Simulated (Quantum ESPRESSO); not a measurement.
# PbS (Galena): phonons by level of theory, part 4 of 4

Wanted: the same phonon run on PbS (Galena) at several levels.

Quantum ESPRESSO 7.5; DFT LDA, scalar-relativistic, plane waves, PseudoDojo norm-conserving pseudopotentials.

So far. Step 11 (Zone-centre analysis, PBE, PseudoDojo NC): With PBE and PseudoDojo NC the highest optical mode lies at 48 cm⁻¹, -16.6 % from the first level, in a cell 8.6 % larger. Step 13 (The LO-TO splitting (0 0 1)): The field moves one mode, from 48 to 198 cm⁻¹; the others stay.

The database entry behind the starting cell differs from later determinations by our own check (about 0.1 % short), so it need not match the best structure at ambient conditions.

## (16) Linear response at Γ, PBEsol, PseudoDojo NC

Level of this step: DFT PBEsol, scalar-relativistic, plane waves, PseudoDojo norm-conserving pseudopotentials (Quantum ESPRESSO).

It starts from a fresh copy of the ground state of step 15.

The input, ph.in:

```
phonons
&INPUTPH
  prefix       = 'x'
  outdir       = './tmp'
  fildyn       = 'g.dyn'
  tr2_ph       = 1.0d-18
  alpha_mix(1) = 0.4
  nmix_ph      = 8
/
0.000000000000 0.000000000000 0.000000000000
```

Command:

```console
$ OMP_NUM_THREADS=1 mpirun -n 4 ph.x -nk 4 -in ph.in > ph.out
```

What it wrote:

```text
[banners, grids, parts of the stress and lines that vanish by symmetry left out]
[banner, memory and clock lines left out]
Program PHONON v.7.5

[...]
Exchange-correlation= PBESOL
                           (   1   4  10   8   0   0   0)
[...]
kinetic-energy cut-off    =      62.0000  Ry
     charge density cut-off    =     248.0000  Ry
     convergence threshold     =      1.0E-18
[...]
Exchange-correlation= PBESOL
                           (   1   4  10   8   0   0   0)
[...]
q = (   0.0000000   0.0000000   0.0000000 )
     49 Sym.Ops. (with q -> -q+G )
     G cutoff =  391.0454  (  22995 G-vectors)     FFT grid: ( 40, 40, 40)
     number of k points=    47  Gaussian smearing, width (Ry)=  0.0020
[...]
Mode symmetry, O_h (m-3m)  point group:
[...]
Representation #   1 modes #   1   2   3
[...]
End of self-consistent calculation
     Convergence has been achieved
     Representation #   2 modes #   4   5   6
[...]
End of self-consistent calculation
     Convergence has been achieved
[...]
q = (    0.000000000   0.000000000   0.000000000 )
[...]
freq (    1) =      -0.170956 [THz] =      -5.702472 [cm-1]
     freq (    2) =      -0.170956 [THz] =      -5.702472 [cm-1]
     freq (    3) =      -0.170956 [THz] =      -5.702472 [cm-1]
     freq (    4) =       2.093989 [THz] =      69.847964 [cm-1]
     freq (    5) =       2.093989 [THz] =      69.847964 [cm-1]
     freq (    6) =       2.093989 [THz] =      69.847964 [cm-1]
[...]
Mode symmetry, O_h (m-3m)  point group:
     freq (   1-   3) =         -5.7  [cm-1]   --> T_1u G_15  G_4- I
     freq (   4-   6) =         69.8  [cm-1]   --> T_1u G_15  G_4- I
```

Run time: 2 min. Hardware: 4 MPI ranks of Intel Xeon at 2.70GHz, shared host.

Read from the output:

| Quantity | Value |
| --- | --- |
| largest acoustic frequency at the zone centre before the sum rule | -5.7 cm⁻¹ |
| highest optical zone-centre mode (no LO-TO term) | 69.85 cm⁻¹ |
| lowest optical zone-centre mode | 69.85 cm⁻¹ |

The acoustic modes at Γ come out as far as 5.7 cm⁻¹ from zero, where they should vanish, a small numerical error.

## (17) Zone-centre analysis, PBEsol, PseudoDojo NC

The input, dynmat.in:

```
&INPUT
  fildyn = 'g.dyn'
  asr    = 'simple'
  fileig = 'dynmat.eig'
/
```

Command:

```console
$ dynmat.x -in dynmat.in > dynmat.out
```

What it wrote:

```text
[banner, memory and clock lines left out]
Program DYNMAT v.7.5

     Reading Dynamical Matrix from file g.dyn
     ...Force constants read
     ...epsilon and Z* not read (not found on file)
     A direction for q was not specified:TO-LO splitting will be absent

     Polarizability (A^3 units)
     multiply by 1.000000 for Clausius-Mossotti correction
         0.000000    0.000000    0.000000
         0.000000    0.000000    0.000000
         0.000000    0.000000    0.000000

     IR activities are in (D/A)^2/amu units

# mode   [cm-1]    [THz]      IR
    1      0.00    0.0000    0.0000
    2      0.00    0.0000    0.0000
    3      0.00    0.0000    0.0000
    4     70.48    2.1129    0.0000
    5     70.48    2.1129    0.0000
    6     70.48    2.1129    0.0000
```

Run time: 0.7 s. Hardware: 1 thread.

Numbers from this step:

| Quantity | Value |
| --- | --- |
| highest optical zone-centre mode (no LO-TO term) | 70.48 cm⁻¹ |
| lowest optical zone-centre mode | 70.48 cm⁻¹ |

Unit eigenvectors of the mass-weighted matrix after the sum rule; no LO-TO term. The modes at Γ (shares of kinetic energy by element, %):

| mode | frequency (cm⁻¹) | symmetry | Pb % | S % |
| --- | --- | --- | --- | --- |
| 1 | 0.0 | acoustic | 87 | 13 |
| 2 | 0.0 | acoustic | 87 | 13 |
| 3 | 0.0 | acoustic | 87 | 13 |
| 4 | 70.5 | T1u | 13 | 87 |
| 5 | 70.5 | T1u | 13 | 87 |
| 6 | 70.5 | T1u | 13 | 87 |

With PBEsol and PseudoDojo NC the highest optical mode lies at 70 cm⁻¹, +22.9 % from the first level, in a cell 3.0 % larger.

## (18) A frozen mode, PBEsol, PseudoDojo NC

The atoms are moved along one mode, by 0.015 Å at most in any Cartesian component, and the restoring forces give its frequency without the response code: a check of the response kernel of this functional.

The input, frozen.in:

```
&CONTROL
  calculation = 'scf'
  prefix      = 'x'
  outdir      = './tmp'
  pseudo_dir  = './pseudo'
  tprnfor     = .true.
/
&SYSTEM
  ibrav       = 0
  nat         = 2
  ntyp        = 2
  ecutwfc     = 62.0
  occupations = 'smearing'
  smearing    = 'gaussian'
  degauss     = 0.002
/
&ELECTRONS
  conv_thr         = 1.0d-11
  mixing_beta      = 0.7
  electron_maxstep = 100
/
ATOMIC_SPECIES
 Pb    207.2000  Pb.upf
 S      32.0600  S.upf
CELL_PARAMETERS angstrom
     0.000000000    2.952254072    2.952254072
     2.952254072    0.000000000    2.952254072
     2.952254072    2.952254072    0.000000000
ATOMIC_POSITIONS crystal
 Pb     0.000393125  -0.000393125  -0.000393125
 S      0.497459568   0.502540432   0.502540432
K_POINTS automatic
 10 10 10 0 0 0
```

Command:

```console
$ OMP_NUM_THREADS=1 mpirun -n 4 pw.x -nk 4 -in frozen.in > frozen.out
```

What it wrote:

```text
[banners, grids, parts of the stress and lines that vanish by symmetry left out]
[banner, memory and clock lines left out]
Program PWSCF v.7.5

[...]
kinetic-energy cutoff     =      62.0000  Ry
     charge density cutoff     =     248.0000  Ry
     scf convergence threshold =      1.0E-11
[...]
Exchange-correlation= PBESOL
                           (   1   4  10   8   0   0   0)
[...]
8 Sym. Ops. (no inversion) found
[...]
number of k points=   102  Gaussian smearing, width (Ry)=  0.0020
[...]
End of self-consistent calculation
[...]
the Fermi energy is     8.9124 ev
!    total energy              =    -162.65203009 Ry
[...]
convergence has been achieved in  11 iterations
[...]
atom    1 type  1   force =     0.00034781   -0.00000000    0.00000000
     atom    2 type  2   force =    -0.00034781    0.00000000   -0.00000000
     Total force =     0.000492     Total SCF correction =     0.000001

     XML data file, charge density, pseudopotentials, collected wavefunctions
```

It took 25 s on 4 MPI ranks; 1.7 min of CPU time.

Numbers from this step:

* frequency from the forces: 71.1 cm⁻¹
* frequency from linear response: 70.5 cm⁻¹

The forces give 71.1 cm⁻¹ against 70.5 cm⁻¹ from linear response after the sum rule and 69.8 cm⁻¹ before it.

## (19) All levels side by side

Simple sum rule. Levels:

| functional | potentials | ecutwfc (Ry) | k mesh | volume (Å³/atom) | pressure (GPa) | gap (eV) | optical mode 1 (cm⁻¹) | optical mode 2 (cm⁻¹) | optical mode 3 (cm⁻¹) | mean ε∞ | CPU time (s) |
| --- | --- | --- | --- | --- | --- | --- | --- | --- | --- | --- | --- |
| LDA | PseudoDojo norm-conserving | 56 | 10x10x10 | 24.98 | -0.01 | 0.078 | 57.35 | 57.35 | 57.35 | – | 658.2 |
| PBE | PseudoDojo norm-conserving | 62 | 10x10x10 | 27.13 | -0.01 | 0.504 | 47.85 | 47.85 | 47.85 | 16.38 | 1112 |
| PBEsol | PseudoDojo norm-conserving | 62 | 10x10x10 | 25.73 | -0.01 | 0.209 | 70.48 | 70.48 | 70.48 | – | 540.2 |

## (20) Results

```yaml
space_group_after_relaxation: Fm-3m
volume_per_atom: 25.0 Å³
gap_on_the_k_mesh: 0.0780 eV
highest_optical_zone_centre_mode_no_lo_to_term: 57.4 cm⁻¹
imaginary_optical_modes_at_the_zone_centre_first_level_no_q_mesh_in_this_session: none
highest_listed_optical_mode_lda_with_pseudodojo_nc: 57.35 cm⁻¹
highest_listed_optical_mode_pbe_with_pseudodojo_nc: 47.85 cm⁻¹
highest_listed_optical_mode_pbesol_with_pseudodojo_nc: 70.48 cm⁻¹
```

**Reading.** Counted from their means, the levels span 8.3 % in volume and 38.6 % in the highest listed mode. At the LDA level the optical modes of PbS (Galena) at the zone centre lie at 57 cm⁻¹. The gap of the first level, 0.078 eV, is of the size of the smearing, so its band edges are partly filled; its soft modes are unreliable, and so are shifts counted from them. These are harmonic frequencies at zero temperature: anharmonic shifts and linewidths and thermal expansion are left out. Spin-orbit coupling is left out, which can matter for the heavy elements here.

[Host names and launcher messages were left out of these logs when they were recorded.]

[Logs are printed without paths, hosts, clocks, repeated set-up lines and the standing remarks that a program may print on its own settings, such as how far it seeks lower states.]

[Hosts, paths, dates, database ids (printed as entryN), source tags and the programs' standing remarks are cut or masked in the printed files.]
